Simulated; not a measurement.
# V_F-H in LiF (Fm-3m), charge +1

Wanted: the geometry of V_F-H at charge +1 in LiF (Fm-3m), and the states that it brings. We take a cell of 54 host atoms with 1 F taken out and 1 H put in.

Calculated with an electronic-structure code; plane-wave PAW DFT, PBEsol; relaxation and single points of a defect supercell at fixed charge in a uniform background.

## (1) Set-up

The cell holds 54 atoms: 27 Li, 26 F and 1 H. Cell: a = 8.499 Å, b = 8.499 Å, c = 8.499 Å, α = 60.0°, β = 60.0°, γ = 60.0°. It derives from LiF (space group Fm-3m). Nearest the centre at fractional (0.500, 0.500, 0.500): H54 at 0.34 Å, Li28 at 2.00 Å, Li34 at 2.00 Å, Li32 at 2.00 Å, Li44 at 2.00 Å, Li46 at 2.00 Å, Li50 at 2.00 Å, F12 at 2.83 Å. The cell carries charge +1.

Screening for the image-charge correction: ε∞ = 2.09, ε0 = 9.46, from a response run on this crystal (DFPT, PBEsol) at that run's own cell.

The cell's shortest repeat is 8.5 Å.

The total moment is held at 1 μB.

## (2) Geometry, PBEsol

Each atom starts 0.05 Å or so off its site in a random direction: a symmetric start keeps its symmetry, and would miss off-centre moves and Jahn–Teller distortions. Forces are taken at one point at (¼, ¼, ¼). The cell holds 1 electron fewer than the neutral one, with a uniform background that keeps it neutral on the whole. The electron count is odd, so at least one spin is unpaired; this run locks the moment at 1 μB.

The input, qp1_M1.relax/input.yaml:

```yaml
crystal:
  lattice:
    - [0.0, 6.00988155, 6.00988155]
    - [6.00988155, 0.0, 6.00988155]
    - [6.00988155, 6.00988155, 0.0]
  atoms:
    - { symbol: Li, position: [0.0, 0.0, 0.0] }
    - { symbol: F, position: [0.16666667, 0.16666667, 0.16666667] }
    - { symbol: Li, position: [0.0, 0.0, 0.33333333] }
    - { symbol: F, position: [0.16666667, 0.16666667, 0.5] }
    - { symbol: Li, position: [0.0, 0.0, 0.66666667] }
    - { symbol: F, position: [0.16666667, 0.16666667, 0.83333333] }
    - { symbol: Li, position: [0.0, 0.33333333, 0.0] }
    - { symbol: F, position: [0.16666667, 0.5, 0.16666667] }
    - { symbol: Li, position: [0.0, 0.33333333, 0.33333333] }
    - { symbol: F, position: [0.16666667, 0.5, 0.5] }
    - { symbol: Li, position: [0.0, 0.33333333, 0.66666667] }
    - { symbol: F, position: [0.16666667, 0.5, 0.83333333] }
    - { symbol: Li, position: [0.0, 0.66666667, 0.0] }
    - { symbol: F, position: [0.16666667, 0.83333333, 0.16666667] }
    - { symbol: Li, position: [0.0, 0.66666667, 0.33333333] }
    - { symbol: F, position: [0.16666667, 0.83333333, 0.5] }
    - { symbol: Li, position: [0.0, 0.66666667, 0.66666667] }
    - { symbol: F, position: [0.16666667, 0.83333333, 0.83333333] }
    - { symbol: Li, position: [0.33333333, 0.0, 0.0] }
    - { symbol: F, position: [0.5, 0.16666667, 0.16666667] }
    - { symbol: Li, position: [0.33333333, 0.0, 0.33333333] }
    - { symbol: F, position: [0.5, 0.16666667, 0.5] }
    - { symbol: Li, position: [0.33333333, 0.0, 0.66666667] }
    - { symbol: F, position: [0.5, 0.16666667, 0.83333333] }
    - { symbol: Li, position: [0.33333333, 0.33333333, 0.0] }
    - { symbol: F, position: [0.5, 0.5, 0.16666667] }
    - { symbol: Li, position: [0.33333333, 0.33333333, 0.33333333] }
    - { symbol: Li, position: [0.33333333, 0.33333333, 0.66666667] }
    - { symbol: F, position: [0.5, 0.5, 0.83333333] }
    - { symbol: Li, position: [0.33333333, 0.66666667, 0.0] }
    - { symbol: F, position: [0.5, 0.83333333, 0.16666667] }
    - { symbol: Li, position: [0.33333333, 0.66666667, 0.33333333] }
    - { symbol: F, position: [0.5, 0.83333333, 0.5] }
    - { symbol: Li, position: [0.33333333, 0.66666667, 0.66666667] }
    - { symbol: F, position: [0.5, 0.83333333, 0.83333333] }
    - { symbol: Li, position: [0.66666667, 0.0, 0.0] }
    - { symbol: F, position: [0.83333333, 0.16666667, 0.16666667] }
    - { symbol: Li, position: [0.66666667, 0.0, 0.33333333] }
    - { symbol: F, position: [0.83333333, 0.16666667, 0.5] }
    - { symbol: Li, position: [0.66666667, 0.0, 0.66666667] }
    - { symbol: F, position: [0.83333333, 0.16666667, 0.83333333] }
    - { symbol: Li, position: [0.66666667, 0.33333333, 0.0] }
    - { symbol: F, position: [0.83333333, 0.5, 0.16666667] }
    - { symbol: Li, position: [0.66666667, 0.33333333, 0.33333333] }
    - { symbol: F, position: [0.83333333, 0.5, 0.5] }
    - { symbol: Li, position: [0.66666667, 0.33333333, 0.66666667] }
    - { symbol: F, position: [0.83333333, 0.5, 0.83333333] }
    - { symbol: Li, position: [0.66666667, 0.66666667, 0.0] }
    - { symbol: F, position: [0.83333333, 0.83333333, 0.16666667] }
    - { symbol: Li, position: [0.66666667, 0.66666667, 0.33333333] }
    - { symbol: F, position: [0.83333333, 0.83333333, 0.5] }
    - { symbol: Li, position: [0.66666667, 0.66666667, 0.66666667] }
    - { symbol: F, position: [0.83333333, 0.83333333, 0.83333333] }
    - { symbol: H, position: [0.527894, 0.472106, 0.527894] }
  host:
    repeats: [3, 3, 3]
    atoms:
      - { symbol: Li, position: [0.0, 0.0, 0.0] }
      - { symbol: F, position: [0.5, 0.5, 0.5] }
total_charge: 1
basis:
  ecutwfc: 420
  xc_grid: 2
hamiltonian:
  xc: pbesol
  pseudopotentials: { kind: paw, paw: { folder: soft_1 }, xc_functional: pbe }
kpoints:
  mp_grid: { grid: [1, 1, 1], shift: [0.25, 0.25, 0.25] }
magnetization:
  spin_polarized: true
  initial_magnetization: 1
  spin_locking: { lock_magnetization: hard }
scf:
  occupations: { method: fixed }
  max_iter: 100
output:
  forces: true
  charged_corrections:
    epsilon: 2.09
    static_epsilon: 9.46
    defect_position: [0.5, 0.5, 0.5]
relax:
  f_tol: 0.02
  max_steps: 80
  random_displacement: { amplitude: 0.05, seed: 2978 }
checkpoint:
  write: "../qp1_M1.relax.run"
  compress: false
  write_wavefunctions: true
  write_every: 100000
```

Launch:

```
$ dft run input.yaml --threads 4 --pin off --max-ram 7536MiB --backend cpu --events-out ev --progress --plain --runs-dir out
```

Numbers of over 12 decimals in the logs are rounded to 6 here.

The program printed:

```text
[... repeated set-up lines and file paths are left out, and long positions are rounded to six places ...]
Engine: dft, aarch64-unknown-linux-gnu
Pseudopotentials: kind: paw
Pseudopotential: Li, paw, valence charge 3, recommended cutoff 420 eV (normal), soft_1/Li.paw
Pseudopotential: F, paw, valence charge 7, recommended cutoff 420 eV (normal), soft_1/F.paw
Pseudopotential: H, paw, valence charge 1, recommended cutoff 420 eV (normal), soft_1/H.paw
Functional definition: PBEsol
  exchange = pbesol_x
  correlation = pbesol_c
Crystal: 54 atoms, lattice volume = 434.138 Å³
Basis set: ecut = 420 eV, 8441 PW (Γ), exchange–correlation on 120×120×120 points (8 copies of the dense FFT grid, shifted against one another)
Bands: 186, of which v1, the nominal top of the filled ones, is band 132 counted from 1 (131 counted from 0)
Symmetry: 1 space group operations
k-points: 1
Non-local potential: Li, projectors of the file, l = 0: 3, l = 1: 2, l = 2: 1
Non-local potential: F, projectors of the file, l = 0: 2, l = 1: 2, l = 2: 1
Non-local potential: H, projectors of the file, l = 0: 2, l = 1: 1
PAW form: soft (Blöchl's): semilocal exchange-correlation on the pseudo side does not see the compensation charge
PAW frozen core: F, regenerated for the run's functional, and the local potential with it (the file was generated under x = pbe(κ = 0.804, μ = 0.219515), c = pbe(β = 0.066725))
PAW one-centre angular grid: Li, 110 points (default); XC on 64 Gauss nodes
PAW one-centre angular grid: F, 110 points (default); XC on 64 Gauss nodes
PAW one-centre angular grid: H, 110 points (default); XC on 64 Gauss nodes
Initial density: superposition of atomic densities (chi_scale 0.1, normalization cell, long waves kept (reshape's long-wave potential 0.35 eV rms))
Starting moments: Σ|m| = 1 μB on 54 of 54 sites
Initial wavefunctions: pseudopotential atomic-orbital guess
Functional: x = pbesol(κ = 0.804, μ = 0.123457), c = pbesol(β = 0.046)
SCF iter   1: F=—  HF=-26389.445766 eV  |F-HF|=—  |Δ(HF+E_count)|=         —  Δρ=3.77e-2 (↑3.09e-2 ↓3.77e-2)  dr2=1.42e1  dr2_m=1.67e-1  M=1.000 μB ∫|m|=1.023 μB  β_m=0.30  ethr=3.10e-3  ⟨swp⟩=4.0  Hψ=1177  notcnv=0  defer=100
preconditioner: auto → Resta (q_TF=auto, 2.510 Å⁻¹)  ε∞=2.8  [insulator: Δε(μ)=0.033 eV  Ē_g=19.298 eV  n_scr=112 (ndim 8)  ℏωp=25.8 eV  f_vac=0.000  ε∞_Penn≈2.8]
spin=Collinear: Resta preconditioning applied to the charge; magnetization (m = ρ↑ − ρ↓) channel mixes plain (no charge-response kernel on spin).
SCF iter   2: F=—  HF=-26389.327420 eV  |F-HF|=—  |Δ(HF+E_count)|=   1.18e-1  Δρ=2.49e-2 (↑2.15e-2 ↓2.49e-2)  dr2=4.83e0  dr2_m=1.53e-1  M=1.000 μB ∫|m|=1.043 μB  β_m=0.44  ethr=3.10e-3  ⟨swp⟩=2.0  Hψ=396  notcnv=0  defer=101
SCF iter   3: F=—  HF=-26390.804567 eV  |F-HF|=—  |Δ(HF+E_count)|=    1.48e0  Δρ=1.51e-2 (↑1.25e-2 ↓1.51e-2)  dr2=1.73e0  dr2_m=1.12e-1  M=1.000 μB ∫|m|=1.048 μB  β_m=0.64  ethr=1.84e-3  ⟨swp⟩=2.0  Hψ=395  notcnv=0  defer=102
SCF iter   4: F=—  HF=-26391.306069 eV  |F-HF|=—  |Δ(HF+E_count)|=   5.02e-1  Δρ=6.72e-3 (↑5.79e-3 ↓6.72e-3)  dr2=4.11e-1  dr2_m=6.75e-3  M=1.000 μB ∫|m|=1.040 μB  β_m=0.61  ethr=6.58e-4  ⟨swp⟩=2.5  Hψ=440  notcnv=0  defer=104
SCF iter   5: F=—  HF=-26391.282192 eV  |F-HF|=—  |Δ(HF+E_count)|=   2.39e-2  Δρ=1.32e-3 (↑1.32e-3 ↓1.20e-3)  dr2=1.85e-2  dr2_m=5.97e-4  M=1.000 μB ∫|m|=1.044 μB  β_m=0.65  ethr=1.56e-4  ⟨swp⟩=2.0  Hψ=516  notcnv=0  defer=104
SCF iter   6: F=—  HF=-26391.288751 eV  |F-HF|=—  |Δ(HF+E_count)|=   6.56e-3  Δρ=6.53e-4 (↑6.20e-4 ↓6.53e-4)  dr2=4.28e-3  dr2_m=9.19e-5  M=1.000 μB ∫|m|=1.043 μB  β_m=0.68  ethr=7.03e-6  ⟨swp⟩=2.0  Hψ=485  notcnv=0  defer=105
SCF iter   7: F=—  HF=-26391.290910 eV  |F-HF|=—  |Δ(HF+E_count)|=   2.16e-3  Δρ=2.58e-4 (↑1.94e-4 ↓2.58e-4)  dr2=5.13e-4  dr2_m=1.59e-5  M=1.000 μB ∫|m|=1.042 μB  β_m=0.70  ethr=1.63e-6  ⟨swp⟩=2.0  Hψ=535  notcnv=0  defer=105
SCF iter   8: F=—  HF=-26391.291072 eV  |F-HF|=—  |Δ(HF+E_count)|=   1.62e-4  Δρ=9.42e-5 (↑6.65e-5 ↓9.42e-5)  dr2=6.47e-5  dr2_m=4.90e-6  M=1.000 μB ∫|m|=1.042 μB  β_m=0.68  ethr=1.95e-7  ⟨swp⟩=2.0  Hψ=485  notcnv=0  defer=105
SCF iter   9: F=—  HF=-26391.291083 eV  |F-HF|=—  |Δ(HF+E_count)|=   1.13e-5  Δρ=3.67e-5 (↑2.52e-5 ↓3.67e-5)  dr2=9.90e-6  dr2_m=1.37e-6  M=1.000 μB ∫|m|=1.042 μB  β_m=0.70  ethr=3.80e-9  ⟨swp⟩=2.0  Hψ=861  notcnv=0
SCF iter  10: F=—  HF=-26391.291088 eV  |F-HF|=—  |Δ(HF+E_count)|=   4.51e-6  Δρ=1.60e-5 (↑1.11e-5 ↓1.60e-5)  dr2=1.94e-6  dr2_m=2.49e-7  M=1.000 μB ∫|m|=1.042 μB  β_m=0.70  ethr=3.76e-9  ⟨swp⟩=3.0  Hψ=798  notcnv=0
SCF iter  11: F=-26391.291088 eV  HF=-26391.291088 eV  |F-HF|=1.07e-8  |Δ(HF+E_count)|=   4.67e-7  Δρ=5.80e-6 (↑5.00e-6 ↓5.80e-6)  dr2=2.06e-7  dr2_m=3.18e-8  M=1.000 μB ∫|m|=1.042 μB  ethr=7.39e-10  ⟨swp⟩=2.5  Hψ=682  notcnv=0
SCF 1 converged in 11 iterations: F = -26391.291088 eV  dr2 = 2.06e-7
  greatest PAW one-centre occupation: 1.000 electrons in one spin orbital (limit 2), on the Li atom at site 10 (counted from 0), in its partial waves of l = 0
relax step   1: F+E_penalty+E_count = -26391.29108834 eV  Δ(F+E_penalty+E_count) = +0.000e0 eV  max|allowed force component| = 1.911e0 eV/Å  Δτ_max = 0.0000 Å  (11 SCF iters, dr2 threshold 1.00e-5 eV, accepted)
[... the SCF cycles and remarks between the steps are left out from here to the last step ...]
relax step   2: F+E_penalty+E_count = -26392.35288323 eV  Δ(F+E_penalty+E_count) = -1.062e0 eV  max|allowed force component| = 9.881e-1 eV/Å  Δτ_max = 0.1380 Å  (6 SCF iters, dr2 threshold 1.00e-4 eV, accepted)
relax step   3: F+E_penalty+E_count = -26392.73597463 eV  Δ(F+E_penalty+E_count) = -3.831e-1 eV  max|allowed force component| = 8.487e-2 eV/Å  Δτ_max = 0.2000 Å  (6 SCF iters, dr2 threshold 6.10e-5 eV, accepted)
relax step   4: F+E_penalty+E_count = -26392.74933357 eV  Δ(F+E_penalty+E_count) = -1.336e-2 eV  max|allowed force component| = 1.925e-2 eV/Å  Δτ_max = 0.0955 Å  (8 SCF iters, dr2 threshold 4.50e-7 eV, accepted)
iter 1 solved again at ethr=2.73e-11 eV; its pass at ethr=3.10e-3 eV (dr2=7.17e-8 eV) is discarded
SCF iter   1: F=—  HF=-26392.749334 eV  |F-HF|=—  |Δ(HF+E_count)|=         —  Δρ=2.75e-6 (↑2.23e-6 ↓2.75e-6)  dr2=7.06e-8  dr2_m=1.87e-9  M=1.000 μB ∫|m|=1.030 μB  β_m=0.30  ethr=2.73e-11  ⟨swp⟩=1.0  Hψ=904  notcnv=0  defer=96
SCF iter   2: F=-26392.749334 eV  HF=-26392.749334 eV  |F-HF|=2.38e-8  |Δ(HF+E_count)|=   9.25e-9  Δρ=1.47e-6 (↑1.06e-6 ↓1.47e-6)  dr2=2.33e-8  dr2_m=1.12e-9  M=1.000 μB ∫|m|=1.030 μB  ethr=2.69e-11  ⟨swp⟩=3.0  Hψ=659  notcnv=0
SCF 5 converged in 2 iterations: F = -26392.749334 eV  dr2 = 2.33e-8
relax step   5: F+E_penalty+E_count = -26392.74933359 eV  Δ(F+E_penalty+E_count) = -2.508e-8 eV  max|allowed force component| = 1.925e-2 eV/Å  Δτ_max = 0.0000 Å  (2 SCF iters, accepted)
NSCF: frozen V_eff on 1 k-points
the band table was solved once a step of the walk had ended and its energy, with any forces and stress, was formed, with the checks that follow a solve (1796 applications of the Hamiltonian). They found nothing against the state; [...]
SCF converged after 2 iterations
Magnetization: 1.0000 μB (132.0000 up, 131.0000 down)
Absolute magnetization: 1.0286 μB (∫|ρ↑−ρ↓|, with the PAW one-centre terms)
Spin contamination: 0.0013 ħ² per cell (⟨S²⟩ above its minimum at these occupations)
Per-site moments (μB) at R_I (Å): [(1.939739226875428e-5, 0.814195), (-1.2752531448888426e-5, 0.824509), (0.00025627, 0.824954), [... 51 left out ...]
Free energy (F): -26392.749334 eV
Harris-Foulkes:  -26392.749334 eV  (|F-HF|=2.38e-8)
Internal energy: -26392.749334 eV  (E = F + TS)
E sigma→0 (E₀):  -26392.749334 eV
Fermi energy:    0.872772 (↑ 0.867855, ↓ 0.872772) eV
--- Per-component energies (eV) ---
  E_band       = -3126.258548
  E_kinetic    = 5627.684921
  E_local      = -17437.086829  (includes V_loc(G=0)·N_el)
  E_nonlocal   = 1751.646876
  E_hartree    = 6083.725935
  E_xc         = -2241.922226
  E_vxc        = -2896.285850  (∫ρ·V_xc dr)
  E_paw        = -5765.646024  (= ΣΔE_a)
  E_vpaw       = -2339.706087  (= ΣTr[D̂ρ^β])
  E_aug_tail   = 0.025174  (compensation charges beyond the density's cutoff)
  E_ewald      = -14412.280670
  E_core_change = 1.103509  (= ΣΔE_core)
  E_smearing   = -0.000000  (= −TS)
  E_closure    = -0.000000  (closes the sum)
  E_deformation_potential = 15.646031  (in the stress; not in F)
  Σ components = -26392.749334   (vs F -26392.749334, Δ=0.00e0)
--- Forces (eV/Å), atoms counted from 1 ---
  atom   1  Li     0.00403641    -0.00125372     0.00153074
  atom   2  F     -0.00172818    -0.00284736    -0.00331401
  [... 7 atoms left out ...]
  atom  10  F      0.00077451     0.01286382     0.01006885
  [... 13 atoms left out ...]
  atom  24  F      0.00138679    -0.00839517     0.00958353
  [... 3 atoms left out ...]
  atom  28  Li    -0.00303980     0.00192078    -0.01867623
  [... 2 atoms left out ...]
  atom  31  F     -0.00011429     0.01195455    -0.01359862
  atom  32  Li    -0.00333518    -0.01386152    -0.00033052
  [... 1 atom left out ...]
  atom  34  Li     0.01902001     0.00388347    -0.00541634
  [... 9 atoms left out ...]
  atom  44  Li    -0.01697997    -0.00053502     0.00387619
  [... 1 atom left out ...]
  atom  46  Li    -0.00229230     0.01656963     0.00380278
  [... 3 atoms left out ...]
  atom  50  Li    -0.00458183    -0.00300025     0.01375925
  [... 3 atoms left out ...]
  atom  54  H     -0.00210870    -0.00637670     0.00160531
  max |Σ_I F_I| component: 9.08e-5 eV/Å
--- Charged-cell corrections in eV (Makov–Payne, q = +1.000 e, ε = 9.460) ---
  F (periodic)     = -26392.749334  (uncorrected; the corrections below are reported, never added to it)
  E_corr1          = +0.290309  (monopole, q²α_M/2εL)
  F Makov-Payne    = -26392.459024  (F + E_corr1; no measured alignment; for a localised charge, not one spread in a band: unchecked)
  no potential alignment in this run, which stands beside a crystal: run the host's input off dft write-host-input, and read the two finished runs by dft place-levels (neither reads a slab, a wire or a sheet, whose cell leaves a vacuum)
--- Band table (eV) ---
  k-point 0 ↑: bands = ["-39.3525", "-39.3418", "-39.3409", "-39.3397", [... 178 left out ...] "18.3100", "18.3128", "18.3856", "18.3877"]
  k-point 0 ↓: bands = ["-39.3506", "-39.3400", "-39.3391", "-39.3379", [... 178 left out ...] "18.4054", "18.4080", "18.5239", "18.5266"]
--- Relaxed structure (5 steps of the walk, 5 accepted, 0 SCFs on fresh bases) ---
  F+E_penalty+E_count = -26392.74933359 eV   max|allowed force component| = 1.925e-2 eV/Å
  atoms:
    - { symbol: Li, position: [0.000429, 0.000597, 0.001095] }
    - { symbol: F, position: [0.166844, 0.167135, 0.167388] }
    [... 7 atoms left out ...]
    - { symbol: F, position: [0.172907, 0.500774, 0.501030] }
    [... 13 atoms left out ...]
    - { symbol: F, position: [0.500342, 0.173431, 0.828316] }
    [... 3 atoms left out ...]
    - { symbol: Li, position: [0.316628, 0.317566, 0.684412] }
    [... 2 atoms left out ...]
    - { symbol: F, position: [0.500395, 0.828274, 0.173566] }
    - { symbol: Li, position: [0.316951, 0.684106, 0.317677] }
    [... 1 atom left out ...]
    - { symbol: Li, position: [0.316860, 0.684487, 0.684174] }
    [... 9 atoms left out ...]
    - { symbol: Li, position: [0.683621, 0.317260, 0.317660] }
    [... 1 atom left out ...]
    - { symbol: Li, position: [0.683718, 0.317039, 0.684687] }
    [... 3 atoms left out ...]
    - { symbol: Li, position: [0.683754, 0.684127, 0.317710] }
    [... 3 atoms left out ...]
    - { symbol: H, position: [0.500799, 0.499796, 0.502406] }
```

The job ended after 58 s (4 threads of Arm Neoverse N1, shared host; peak memory 1.2 GiB).

Relaxation path:

```tsv
step	energy less that of the first step (eV)	largest force component (eV/Å)
1	0.0000	1.9109
2	-1.0618	0.9881
3	-1.4449	0.0849
4	-1.4582	0.0193
5	-1.4582	0.0193
```

The atoms that moved most (Å, from the sites as typed, ahead of the random displacement, the mean shift of all atoms taken out):

```tsv
atom	dx	dy	dz	length
H54	0.002	-0.318	-0.003	0.318
Li46	0.000	0.208	-0.002	0.208
Li44	-0.202	0.005	-0.001	0.202
Li50	0.000	0.006	0.202	0.202
Li34	0.201	0.004	0.002	0.201
Li28	0.001	0.004	-0.201	0.201
Li32	0.000	-0.195	0.000	0.195
F26	0.035	0.042	0.000	0.055
```

The largest force component ends at 0.0193 eV/Å, within the tolerance of 0.02 eV/Å. The energy fell by 1.46 eV, counted from the randomly displaced start.

The atoms nearest to the centre after the run:

```tsv
atom	distance (Å)
H54	0.024
Li44	2.194
Li32	2.196
Li28	2.198
Li50	2.211
Li46	2.214
Li34	2.216
F26	2.769
F22	2.770
F10	2.772
F43	2.780
F31	2.782
F39	2.782
F24	2.783
F16	2.786
F12	2.787
```

Neighbours of the added atoms: H54: Li46 2.19, Li28 2.20, Li34 2.20 Å.

[end of part 1 of 2]

[Logs are printed without paths, hosts, clocks, repeated set-up lines and the standing remarks that a program may print on its own settings, such as how far it seeks lower states.]

[Hosts, paths, dates, database ids (printed as entryN), source tags and the programs' standing remarks are cut or masked in the printed files.]

[A defect's name tells the site on which it was built; relaxed atoms can leave that site.]

[For some hosts the program warned that the k-mesh of the response run may be too coarse for force constants and the static dielectric constant; such warnings are not shown here.]
